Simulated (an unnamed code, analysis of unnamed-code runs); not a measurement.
# V_Al-H (−1) in a 80-atom cell of Al2O3 (R-3c)

How does the lattice of Al2O3 (R-3c) respond to V_Al-H at charge −1, and which states lie at the filling edge? The model is a cell of 80 host atoms with 1 Al taken out and 1 H put in.

Method: plane-wave PAW DFT, PBE; relaxation and single points of a defect supercell at fixed charge in a uniform background, in the unnamed code.

## (1) Starting point

The cell holds 80 atoms: 31 Al, 48 O and 1 H. Its edges and angles: a = 10.361 Å, b = 10.361 Å, c = 10.361 Å, α = 55.3°, β = 55.3°, γ = 55.3°. It derives from Al2O3 (space group R-3c). Nearest the centre at fractional (0.426, 0.426, 0.426): H80 at 0.87 Å, O48 at 1.87 Å, O25 at 1.87 Å, O19 at 1.87 Å, O17 at 1.99 Å, O24 at 1.99 Å, O46 at 1.99 Å, Al1 at 2.68 Å. The cell carries charge −1.

Known beforehand: the electronic dielectric constant, (3.29, 3.29, 3.26), and the static one, (9.66, 9.66, 11.75), from a response run on this crystal (DFPT, PBEsol) at that run's own cell.

The cell's shortest repeat is 9.6 Å.

The total moment is held at 1 μB.

## (2) Relaxation, PBE

Each atom starts 0.05 Å or so off its site in a random direction. Forces are taken at the zone centre alone. The cell holds 1 electron more than the neutral one, with a uniform background that keeps it neutral on the whole. The electron count is odd, so at least one spin is unpaired; this run locks the moment at 1 μB.

qm1_M1.relax_smeared/input.yaml

```yaml
crystal:
  lattice:
    - [4.80788353, 2.77583285, 8.7484142]
    - [-4.80788353, 2.77583285, 8.7484142]
    - [0.0, -5.5516657, 8.7484142]
  atoms:
    - { symbol: Al, position: [0.32394385, 0.32394385, 0.32394385] }
    - { symbol: Al, position: [0.07394385, 0.07394385, 0.07394385] }
    - { symbol: Al, position: [0.17605615, 0.17605615, 0.17605615] }
    - { symbol: O, position: [0.22192543, 0.02807457, 0.375] }
    - { symbol: O, position: [0.47192543, 0.125, 0.27807457] }
    - { symbol: O, position: [0.02807457, 0.375, 0.22192543] }
    - { symbol: O, position: [0.375, 0.22192543, 0.02807457] }
    - { symbol: O, position: [0.125, 0.27807457, 0.47192543] }
    - { symbol: O, position: [0.27807457, 0.47192543, 0.125] }
    - { symbol: Al, position: [0.32394385, 0.32394385, 0.82394385] }
    - { symbol: Al, position: [0.42605615, 0.42605615, 0.92605615] }
    - { symbol: Al, position: [0.07394385, 0.07394385, 0.57394385] }
    - { symbol: Al, position: [0.17605615, 0.17605615, 0.67605615] }
    - { symbol: O, position: [0.22192543, 0.02807457, 0.875] }
    - { symbol: O, position: [0.47192543, 0.125, 0.77807457] }
    - { symbol: O, position: [0.02807457, 0.375, 0.72192543] }
    - { symbol: O, position: [0.375, 0.22192543, 0.52807457] }
    - { symbol: O, position: [0.125, 0.27807457, 0.97192543] }
    - { symbol: O, position: [0.27807457, 0.47192543, 0.625] }
    - { symbol: Al, position: [0.32394385, 0.82394385, 0.32394385] }
    - { symbol: Al, position: [0.42605615, 0.92605615, 0.42605615] }
    - { symbol: Al, position: [0.07394385, 0.57394385, 0.07394385] }
    - { symbol: Al, position: [0.17605615, 0.67605615, 0.17605615] }
    - { symbol: O, position: [0.22192543, 0.52807457, 0.375] }
    - { symbol: O, position: [0.47192543, 0.625, 0.27807457] }
    - { symbol: O, position: [0.02807457, 0.875, 0.22192543] }
    - { symbol: O, position: [0.375, 0.72192543, 0.02807457] }
    - { symbol: O, position: [0.125, 0.77807457, 0.47192543] }
    - { symbol: O, position: [0.27807457, 0.97192543, 0.125] }
    - { symbol: Al, position: [0.32394385, 0.82394385, 0.82394385] }
    - { symbol: Al, position: [0.42605615, 0.92605615, 0.92605615] }
    - { symbol: Al, position: [0.07394385, 0.57394385, 0.57394385] }
    - { symbol: Al, position: [0.17605615, 0.67605615, 0.67605615] }
    - { symbol: O, position: [0.22192543, 0.52807457, 0.875] }
    - { symbol: O, position: [0.47192543, 0.625, 0.77807457] }
    - { symbol: O, position: [0.02807457, 0.875, 0.72192543] }
    - { symbol: O, position: [0.375, 0.72192543, 0.52807457] }
    - { symbol: O, position: [0.125, 0.77807457, 0.97192543] }
    - { symbol: O, position: [0.27807457, 0.97192543, 0.625] }
    - { symbol: Al, position: [0.82394385, 0.32394385, 0.32394385] }
    - { symbol: Al, position: [0.92605615, 0.42605615, 0.42605615] }
    - { symbol: Al, position: [0.57394385, 0.07394385, 0.07394385] }
    - { symbol: Al, position: [0.67605615, 0.17605615, 0.17605615] }
    - { symbol: O, position: [0.72192543, 0.02807457, 0.375] }
    - { symbol: O, position: [0.97192543, 0.125, 0.27807457] }
    - { symbol: O, position: [0.52807457, 0.375, 0.22192543] }
    - { symbol: O, position: [0.875, 0.22192543, 0.02807457] }
    - { symbol: O, position: [0.625, 0.27807457, 0.47192543] }
    - { symbol: O, position: [0.77807457, 0.47192543, 0.125] }
    - { symbol: Al, position: [0.82394385, 0.32394385, 0.82394385] }
    - { symbol: Al, position: [0.92605615, 0.42605615, 0.92605615] }
    - { symbol: Al, position: [0.57394385, 0.07394385, 0.57394385] }
    - { symbol: Al, position: [0.67605615, 0.17605615, 0.67605615] }
    - { symbol: O, position: [0.72192543, 0.02807457, 0.875] }
    - { symbol: O, position: [0.97192543, 0.125, 0.77807457] }
    - { symbol: O, position: [0.52807457, 0.375, 0.72192543] }
    - { symbol: O, position: [0.875, 0.22192543, 0.52807457] }
    - { symbol: O, position: [0.625, 0.27807457, 0.97192543] }
    - { symbol: O, position: [0.77807457, 0.47192543, 0.625] }
    - { symbol: Al, position: [0.82394385, 0.82394385, 0.32394385] }
    - { symbol: Al, position: [0.92605615, 0.92605615, 0.42605615] }
    - { symbol: Al, position: [0.57394385, 0.57394385, 0.07394385] }
    - { symbol: Al, position: [0.67605615, 0.67605615, 0.17605615] }
    - { symbol: O, position: [0.72192543, 0.52807457, 0.375] }
    - { symbol: O, position: [0.97192543, 0.625, 0.27807457] }
    - { symbol: O, position: [0.52807457, 0.875, 0.22192543] }
    - { symbol: O, position: [0.875, 0.72192543, 0.02807457] }
    - { symbol: O, position: [0.625, 0.77807457, 0.47192543] }
    - { symbol: O, position: [0.77807457, 0.97192543, 0.125] }
    - { symbol: Al, position: [0.82394385, 0.82394385, 0.82394385] }
    - { symbol: Al, position: [0.92605615, 0.92605615, 0.92605615] }
    - { symbol: Al, position: [0.57394385, 0.57394385, 0.57394385] }
    - { symbol: Al, position: [0.67605615, 0.67605615, 0.67605615] }
    - { symbol: O, position: [0.72192543, 0.52807457, 0.875] }
    - { symbol: O, position: [0.97192543, 0.625, 0.77807457] }
    - { symbol: O, position: [0.52807457, 0.875, 0.72192543] }
    - { symbol: O, position: [0.875, 0.72192543, 0.52807457] }
    - { symbol: O, position: [0.625, 0.77807457, 0.97192543] }
    - { symbol: O, position: [0.77807457, 0.97192543, 0.625] }
    - { symbol: H, position: [0.518791, 0.357068, 0.447435] }
  host:
    repeats: [2, 2, 2]
    atoms:
      - { symbol: Al, position: [0.64788771, 0.64788771, 0.64788771] }
      - { symbol: Al, position: [0.85211229, 0.85211229, 0.85211229] }
      # ... 8 more atoms of the perfect host
total_charge: -1
basis:
  ecutwfc: 420
  xc_grid: 2
hamiltonian:
  xc: pbe
  pseudopotentials: { kind: paw, paw: { folder: soft_1 } }
kpoints:
  mp_grid: { grid: [1, 1, 1] }
magnetization:
  spin_polarized: true
  initial_magnetization: 1
  spin_locking: { lock_magnetization: hard }
scf:
  occupations: { method: fermi_dirac, width: 0.01 }
  max_iter: 60
output:
  forces: true
  charged_corrections:
    epsilon: [3.29, 3.29, 3.26]
    static_epsilon: [9.66, 9.66, 11.75]
    defect_position: [0.426056, 0.426056, 0.426056]
relax:
  f_tol: 0.01
  max_steps: 80
  random_displacement: { amplitude: 0.05, seed: 6040 }
checkpoint:
  write: "../qm1_M1.relax_smeared.run"
  compress: false
  write_wavefunctions: true
  write_every: 100000
```

Started as:

```bash
$ dft run input.yaml --threads 4 --pin off --max-ram 11304MiB --backend cpu --events-out ev --progress --plain --runs-dir out
```

Numbers of over 12 decimals in the logs are rounded to 6 here.

The program printed:

```text
[... repeated set-up lines and file paths are left out, and long positions are rounded to six places ...]
Engine: dft, aarch64-unknown-linux-gnu
Pseudopotentials: kind: paw
Pseudopotential: Al, paw, valence charge 3, recommended cutoff 420 eV (normal), soft_1/Al.paw
Pseudopotential: O, paw, valence charge 6, recommended cutoff 420 eV (normal), soft_1/O.paw
Pseudopotential: H, paw, valence charge 1, recommended cutoff 420 eV (normal), soft_1/H.paw
Functional definition: PBE
  parameter kappa = 0.804
  parameter beta = 0.066725
  exchange = pbe_x(kappa = kappa, mu = beta*pi^2/3)
  correlation = pbe_c(beta = beta)
Crystal: 80 atoms, lattice volume = 700.532 Å³
Basis set: ecut = 420 eV, 13721 PW (Γ), exchange–correlation on 144×144×144 points (8 copies of the dense FFT grid, shifted against one another)
Bands: 272, of which v1, the nominal top of the filled ones, is band 192 counted from 1 (191 counted from 0)
Symmetry: 1 space group operations
k-points: 1
Non-local potential: Al, projectors of the file, l = 0: 2, l = 1: 2, l = 2: 1
Non-local potential: O, projectors of the file, l = 0: 2, l = 1: 2, l = 2: 1
Non-local potential: H, projectors of the file, l = 0: 2, l = 1: 1
PAW form: soft (Blöchl's): semilocal exchange-correlation on the pseudo side does not see the compensation charge
PAW one-centre angular grid: Al, 110 points (default); XC on 64 Gauss nodes
PAW one-centre angular grid: O, 110 points (default); XC on 64 Gauss nodes
PAW one-centre angular grid: H, 110 points (default); XC on 64 Gauss nodes
Initial density: superposition of atomic densities (chi_scale 0.1, normalization cell, long waves kept (reshape's long-wave potential 0.20 eV rms))
Starting moments: Σ|m| = 1 μB on 80 of 80 sites
Initial wavefunctions: pseudopotential atomic-orbital guess
Functional: x = pbe(κ = 0.804, μ = 0.219515), c = pbe(β = 0.066725)
SCF iter   1: F=—  HF=-44040.803772 eV  |F-HF|=—  |Δ(HF+E_count)|=         —  Δρ=6.36e-2 (↑6.14e-2 ↓6.36e-2)  dr2=1.02e2  dr2_m=7.62e-1  M=1.000 μB ∫|m|=1.024 μB  β_m=0.30  ethr=3.10e-3  ⟨swp⟩=6.0  Hψ=2312  notcnv=0  defer=105
preconditioner: auto → Resta (q_TF=auto, 2.467 Å⁻¹)  ε∞=3.4  [insulator: Δε(μ)=0.219 eV  Ē_g=17.897 eV  σ=0.010 eV  W_gap=1.00  n_scr=174 (ndim 8)  ℏωp=27.5 eV  f_vac=0.000  D(μ)=0.00/eV (n_scr^D=0)  ε∞_Penn≈3.4]
spin=Collinear: Resta preconditioning applied to the charge; magnetization (m = ρ↑ − ρ↓) channel mixes plain (no charge-response kernel on spin).
SCF iter   2: F=—  HF=-44020.949526 eV  |F-HF|=—  |Δ(HF+E_count)|=    1.99e1  Δρ=3.65e-2 (↑2.95e-2 ↓3.65e-2)  dr2=2.85e1  dr2_m=7.72e-1  M=1.000 μB ∫|m|=1.048 μB  β_m=0.41  ethr=3.10e-3  ⟨swp⟩=2.5  Hψ=1005  notcnv=0  defer=142
SCF iter   3: F=—  HF=-44017.581450 eV  |F-HF|=—  |Δ(HF+E_count)|=    3.37e0  Δρ=3.32e-2 (↑1.74e-2 ↓3.32e-2)  dr2=1.44e1  dr2_m=8.31e-1  M=1.000 μB ∫|m|=1.097 μB  β_m=0.36  ethr=3.10e-3  ⟨swp⟩=4.0  Hψ=826  notcnv=0  defer=142
SCF iter   4: F=—  HF=-44015.590746 eV  |F-HF|=—  |Δ(HF+E_count)|=    1.99e0  Δρ=1.92e-2 (↑1.12e-2 ↓1.92e-2)  dr2=3.99e0  dr2_m=3.32e-1  M=1.000 μB ∫|m|=1.093 μB  β_m=0.66  ethr=3.10e-3  ⟨swp⟩=2.0  Hψ=931  notcnv=0  defer=149
SCF iter   5: F=—  HF=-44016.111146 eV  |F-HF|=—  |Δ(HF+E_count)|=   5.20e-1  Δρ=2.37e-2 (↑8.35e-3 ↓2.37e-2)  dr2=6.53e0  dr2_m=5.69e-1  M=1.000 μB ∫|m|=1.111 μB  β_m=0.52  ethr=1.04e-3  ⟨swp⟩=2.5  Hψ=938  notcnv=0  defer=152
SCF iter   6: F=—  HF=-44015.386297 eV  |F-HF|=—  |Δ(HF+E_count)|=   7.25e-1  Δρ=1.64e-2 (↑1.90e-3 ↓1.64e-2)  dr2=2.51e0  dr2_m=3.85e-1  M=1.000 μB ∫|m|=1.107 μB  β_m=0.56  ethr=1.04e-3  ⟨swp⟩=2.5  Hψ=699  notcnv=0  defer=152
SCF iter   7: F=—  HF=-44015.265079 eV  |F-HF|=—  |Δ(HF+E_count)|=   1.21e-1  Δρ=9.09e-3 (↑6.38e-4 ↓9.09e-3)  dr2=7.58e-1  dr2_m=1.37e-1  M=1.000 μB ∫|m|=1.094 μB  β_m=0.78  ethr=6.54e-4  ⟨swp⟩=2.0  Hψ=643  notcnv=0  defer=150
SCF iter   8: F=—  HF=-44015.256348 eV  |F-HF|=—  |Δ(HF+E_count)|=   8.73e-3  Δρ=8.77e-3 (↑8.29e-4 ↓8.77e-3)  dr2=7.56e-1  dr2_m=1.22e-1  M=1.000 μB ∫|m|=1.095 μB  β_m=0.89  ethr=1.98e-4  ⟨swp⟩=2.0  Hψ=396  notcnv=0  defer=150
SCF iter   9: F=—  HF=-44015.272856 eV  |F-HF|=—  |Δ(HF+E_count)|=   1.65e-2  Δρ=1.02e-2 (↑8.72e-4 ↓1.02e-2)  dr2=9.78e-1  dr2_m=1.64e-1  M=1.000 μB ∫|m|=1.105 μB  β_m=0.62  ethr=1.97e-4  ⟨swp⟩=2.0  Hψ=558  notcnv=0  defer=150
SCF iter  10: F=—  HF=-44015.256305 eV  |F-HF|=—  |Δ(HF+E_count)|=   1.66e-2  Δρ=1.10e-2 (↑6.50e-4 ↓1.10e-2)  dr2=1.01e0  dr2_m=1.99e-1  M=1.000 μB ∫|m|=1.097 μB  β_m=0.48  ethr=1.97e-4  ⟨swp⟩=2.0  Hψ=512  notcnv=0  defer=150
SCF iter  11: F=—  HF=-44015.240496 eV  |F-HF|=—  |Δ(HF+E_count)|=   1.58e-2  Δρ=7.23e-3 (↑2.05e-4 ↓7.23e-3)  dr2=4.56e-1  dr2_m=8.56e-2  M=1.000 μB ∫|m|=1.089 μB  β_m=0.74  ethr=1.97e-4  ⟨swp⟩=1.0  Hψ=510  notcnv=0  defer=150
SCF iter  12: F=—  HF=-44015.237201 eV  |F-HF|=—  |Δ(HF+E_count)|=   3.30e-3  Δρ=4.24e-3 (↑1.92e-4 ↓4.24e-3)  dr2=1.53e-1  dr2_m=2.82e-2  M=1.000 μB ∫|m|=1.089 μB  β_m=0.68  ethr=1.19e-4  ⟨swp⟩=1.0  Hψ=394  notcnv=0  defer=150
SCF iter  13: F=—  HF=-44015.234320 eV  |F-HF|=—  |Δ(HF+E_count)|=   2.88e-3  Δρ=1.40e-3 (↑1.02e-4 ↓1.40e-3)  dr2=1.49e-2  dr2_m=3.11e-3  M=1.000 μB ∫|m|=1.085 μB  β_m=0.67  ethr=3.99e-5  ⟨swp⟩=1.5  Hψ=402  notcnv=0  defer=150
[...]
relax step   4: F+E_penalty+E_count = -44018.75857523 eV  Δ(F+E_penalty+E_count) = -4.393e-1 eV  max|allowed force component| = 7.343e-1 eV/Å  Δτ_max = 0.1204 Å  (13 SCF iters, dr2 threshold 1.00e-4 eV, accepted)
relax step   5: F+E_penalty+E_count = -44018.77869235 eV  Δ(F+E_penalty+E_count) = -2.012e-2 eV  max|allowed force component| = 2.178e-1 eV/Å  Δτ_max = 0.0668 Å  (13 SCF iters, dr2 threshold 3.37e-5 eV, accepted)
relax step   6: F+E_penalty+E_count = -44018.79669519 eV  Δ(F+E_penalty+E_count) = -1.800e-2 eV  max|allowed force component| = 1.271e-1 eV/Å  Δτ_max = 0.0693 Å  (14 SCF iters, dr2 threshold 2.97e-6 eV, accepted)
relax step   7: F+E_penalty+E_count = -44018.80028322 eV  Δ(F+E_penalty+E_count) = -3.588e-3 eV  max|allowed force component| = 1.031e-1 eV/Å  Δτ_max = 0.0678 Å  (16 SCF iters, dr2 threshold 1.42e-6 eV, accepted)
relax step   8: F+E_penalty+E_count = -44018.80488087 eV  Δ(F+E_penalty+E_count) = -4.598e-3 eV  max|allowed force component| = 2.611e-2 eV/Å  Δτ_max = 0.0185 Å  (11 SCF iters, dr2 threshold 3.62e-6 eV, accepted)
[...]
relax step   9: F+E_penalty+E_count = -44018.80502305 eV  Δ(F+E_penalty+E_count) = -1.422e-4 eV  max|allowed force component| = 6.853e-3 eV/Å  Δτ_max = 0.0051 Å  (11 SCF iters, accepted)
NSCF: frozen V_eff on 1 k-points
the band table was solved once a step of the walk had ended and its energy, with any forces and stress, was formed, with the checks that follow a solve (2528 applications of the Hamiltonian). They found nothing against the state; [...]
SCF converged after 11 iterations
Stability checked in part: among states of this total moment the steps that led to this state did not find it unstable. No probe was made; neither looks for a lower state of another moment (fixed_total_moment; see scf.lower_state_search)
Magnetization: 1.0000 μB (192.0000 up, 191.0000 down)
Absolute magnetization: 1.0948 μB (∫|ρ↑−ρ↓|, with the PAW one-centre terms)
Spin contamination: 0.0013 ħ² per cell (⟨S²⟩ above its minimum at these occupations)
Per-site moments (μB) at R_I (Å): [(-0.000674464, 0.774284), (-7.17850148665725e-5, 0.769951), (-1.9452905128228383e-5, 0.769075), [... 77 left out ...]
Free energy (F): -44018.805023 eV
Harris-Foulkes:  -44018.805023 eV  (|F-HF|=4.00e-10)
Internal energy: -44018.799627 eV  (E = F + TS)
E sigma→0 (E₀):  -44018.802325 eV
Entropy (-TS):   -0.005396 eV (-0.067 meV/atom)
Fermi energy:    7.553673 (↑ 10.177090, ↓ 7.553673) eV
--- Per-component energies (eV) ---
  E_band       = 323.204174
  E_kinetic    = 9090.718490
  E_local      = -16105.587874  (includes V_loc(G=0)·N_el)
  E_nonlocal   = 2798.843505
  E_hartree    = 6092.942756
  E_xc         = -4703.072649
  E_vxc        = -5422.671926  (∫ρ·V_xc dr)
  E_paw        = -22390.561716  (= ΣΔE_a)
  E_vpaw       = -2224.020571  (= ΣTr[D̂ρ^β])
  E_aug_tail   = 0.037015  (compensation charges beyond the density's cutoff)
  E_ewald      = -18802.119153
  E_smearing   = -0.005396  (= −TS)
  E_closure    = 0.000000  (closes the sum)
  E_deformation_potential = -17.828123  (in the stress; not in F)
  Σ components = -44018.805023   (vs F -44018.805023, Δ=0.00e0)
--- Forces (eV/Å), atoms counted from 1 ---
  atom   1  Al    -0.00105021     0.00272118     0.00042824
  atom   2  Al     0.00199346    -0.00188675    -0.00061970
  [... 14 atoms left out ...]
  atom  17  O     -0.00161562    -0.00099191    -0.00200896
  [... 1 atom left out ...]
  atom  19  O      0.00108288    -0.00296576    -0.00014084
  [... 4 atoms left out ...]
  atom  24  O     -0.00015375    -0.00178720     0.00183187
  atom  25  O     -0.00685335     0.00247851    -0.00032651
  [... 6 atoms left out ...]
  atom  32  Al    -0.00420400     0.00172052    -0.00669468
  [... 13 atoms left out ...]
  atom  46  O      0.00144825    -0.00002781    -0.00199997
  [... 1 atom left out ...]
  atom  48  O      0.00459927    -0.00280826    -0.00139190
  [... 13 atoms left out ...]
  atom  62  Al     0.00197086    -0.00208939     0.00313337
  [... 17 atoms left out ...]
  atom  80  H     -0.00045979     0.00164095     0.00037926
  max |Σ_I F_I| component: 3.61e-6 eV/Å
--- Charged-cell corrections in eV (Makov–Payne, q = -1.000 e, ε = [9.660, 9.660, 11.750]) ---
  F (periodic)     = -44018.805023  (uncorrected; the corrections below are reported, never added to it)
  E_corr1          = +0.227064  (monopole, q²α_M/2ε̄L, of the cell on which ε is isotropic)
  F Makov-Payne    = -44018.577959  (F + E_corr1; no measured alignment; for a localised charge, not one spread in a band: unchecked)
  no potential alignment in this run, which stands beside a crystal: run the host's input off dft write-host-input, and read the two finished runs by dft place-levels (neither reads a slab, a wire or a sheet, whose cell leaves a vacuum)
--- Band table (eV) ---
  k-point 0 ↑: bands = ["-12.0760", "-11.6758", "-10.9671", "-10.9530", [... 264 left out ...] "20.0046", "20.0480", "20.0947", "20.1678"]
  k-point 0 ↓: bands = ["-12.0681", "-11.6698", "-10.9606", "-10.9393", [... 264 left out ...] "20.0117", "20.0532", "20.1045", "20.1797"]
--- Relaxed structure (9 steps of the walk, 9 accepted, 0 SCFs on fresh bases) ---
  F+E_penalty+E_count = -44018.80502305 eV   max|allowed force component| = 6.853e-3 eV/Å
  atoms:
    - { symbol: Al, position: [0.330269, 0.330496, 0.330513] }
    - { symbol: Al, position: [0.073120, 0.074499, 0.073664] }
    [... 14 atoms left out ...]
    - { symbol: O, position: [0.371192, 0.208148, 0.532902] }
    [... 1 atom left out ...]
    - { symbol: O, position: [0.263879, 0.475992, 0.638698] }
    [... 4 atoms left out ...]
    - { symbol: O, position: [0.207601, 0.532610, 0.370133] }
    - { symbol: O, position: [0.477821, 0.636895, 0.265815] }
    [... 6 atoms left out ...]
    - { symbol: Al, position: [0.088914, 0.567644, 0.564918] }
    [... 13 atoms left out ...]
    - { symbol: O, position: [0.532244, 0.370858, 0.209265] }
    [... 1 atom left out ...]
    - { symbol: O, position: [0.630199, 0.277627, 0.469248] }
    [... 13 atoms left out ...]
    - { symbol: Al, position: [0.567160, 0.566723, 0.088568] }
    [... 17 atoms left out ...]
    - { symbol: H, position: [0.530832, 0.381359, 0.453802] }
```

The job ended after 2.4 min (4 threads of Arm Neoverse V1, shared host; peak memory 1.4 GiB).

Relaxation path:

| step | energy less that of the first step (eV) | largest force component (eV/Å) |
| --- | --- | --- |
| 1 | 0.0000 | 3.1108 |
| 2 | -2.3509 | 1.9675 |
| 3 | -3.0851 | 7.2036 |
| 4 | -3.5244 | 0.7343 |
| 5 | -3.5445 | 0.2178 |
| 6 | -3.5625 | 0.1271 |
| 7 | -3.5661 | 0.1031 |
| 8 | -3.5707 | 0.0261 |
| 9 | -3.5708 | 0.0069 |

The atoms that moved most (Å, from the sites as typed, ahead of the random displacement, the mean shift of all atoms taken out):

| atom | dx | dy | dz | length |
| --- | --- | --- | --- | --- |
| H80 | -0.054 | 0.064 | 0.372 | 0.381 |
| Al1 | 0.003 | -0.003 | 0.169 | 0.169 |
| O24 | -0.086 | -0.002 | -0.130 | 0.156 |
| O17 | 0.052 | -0.078 | -0.113 | 0.147 |
| O46 | 0.044 | 0.068 | -0.112 | 0.139 |
| O19 | -0.083 | -0.106 | 0.030 | 0.138 |
| Al32 | 0.107 | 0.072 | -0.005 | 0.129 |
| O25 | -0.024 | 0.115 | 0.047 | 0.127 |

The largest force component ends at 0.0069 eV/Å, within the tolerance of 0.01 eV/Å. The energy fell by 3.57 eV, counted from the randomly displaced start.

Neighbours of the ideal centre at the end:

| atom | distance (Å) |
| --- | --- |
| H80 | 1.052 |
| O48 | 1.905 |
| O25 | 2.002 |
| O19 | 2.009 |
| O46 | 2.125 |
| O17 | 2.132 |
| O24 | 2.144 |
| Al1 | 2.510 |

Neighbours of the added atoms: H80: O48 0.99, O25 2.19, O19 2.30 Å.

[end of part 1 of 2]

[Logs are printed without paths, hosts, clocks, repeated set-up lines and the standing remarks that a program may print on its own settings, such as how far it seeks lower states.]

[Hosts, paths, dates, database ids (printed as entryN), source tags and the programs' standing remarks are cut or masked in the printed files.]

[A defect's name tells the site on which it was built; relaxed atoms can leave that site.]

[For some hosts the program warned that the k-mesh of the response run may be too coarse for force constants and the static dielectric constant; such warnings are not shown here.]
